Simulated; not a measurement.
## PtSe2 (Sudovikovite, P-3m1): energy less the reference against strain, fitted and tested on a withheld row

The database entry behind the starting cell has ideal inner coordinates that were not refined, so it need not match the best structure at ambient conditions.

System: PtSe2 (Sudovikovite, P-3m1), 2 Se and 1 Pt in the cell. From the study “PtSe2 (Sudovikovite, P-3m1) under biaxial strain in the (0001) plane, that of a and b”.

Method: DFT PBE+D3(BJ), scalar-relativistic, plane waves, PAW; PAW set soft_1. Settings shared by all rows: cutoff 420 eV. Spin-orbit coupling is left out, which can matter for the heavy elements here. Only the zone centre was solved, so an instability at another wavevector cannot show here.

Stress is positive in compression; energies are extrapolated to zero smearing, and E0 is that at rest; the edges not held and the atoms are relaxed in each cell; all runs use 15×15×10 k points and Methfessel-Paxton smearing of 0.2 eV.

The table, with one value held back:

```csv
strain (%),energy less the reference (meV/atom)
-4,39.35
-3,22.13
-2,9.79
-1,?
0,0.00
1,2.40
2,9.45
3,20.94
4,36.60
```

Q: Fit the rows given and predict the energy less the reference at strain = -1 %.

**Law.** Counted from rest, the energy starts with the square of the strain, and a cubic term holds the first anharmonic part. In symbols, E = c2 x² + c3 x³, x in %, with energy less the reference in meV/atom.

**Fit.** Least squares on 7 rows gives c2 = 2.3794 and c3 = -0.021559.

```csv
strain (%),computed,fit,computed − fit
-4,39.35,39.450,-0.100
-3,22.13,21.997,0.133
-2,9.79,9.690,0.100
1,2.40,2.358,0.042
2,9.45,9.345,0.105
3,20.94,20.833,0.107
4,36.60,36.691,-0.091
```

The cubic term is negative, so stretching costs less than compression of the same size.

**Prediction.** At strain = -1 % the law predicts 2.401 meV/atom. The computed value is 2.43 meV/atom, 0.029 above the prediction. The row lies between fitted rows, so this is an interpolation. The miss is smaller than the rms residual of the fit, 0.100.

Wall times in the study that this comes from, which may hold more runs than are used here (PBE+D3(BJ), PtSe2, 3 atoms, cutoff 420 eV), all on 4 threads of Intel Xeon at 2.50GHz (Skylake/Cascade Lake), shared host:

| run | k-mesh | runs | wall time |
| --- | --- | --- | --- |
| cell relaxation | 6×6×4 | 1 | 17 s |
| cell relaxation | 15×15×10 | 10 | 66 to 92 s each |
| DFPT phonons | 15×15×10 | 9 | 5.2 to 6.5 min each |

[Logs are printed without paths, hosts, clocks, repeated set-up lines and the standing remarks that a program may print on its own settings, such as how far it seeks lower states.]

[Hosts, paths, dates, database ids (printed as entryN), source tags and the programs' standing remarks are cut or masked in the printed files.]
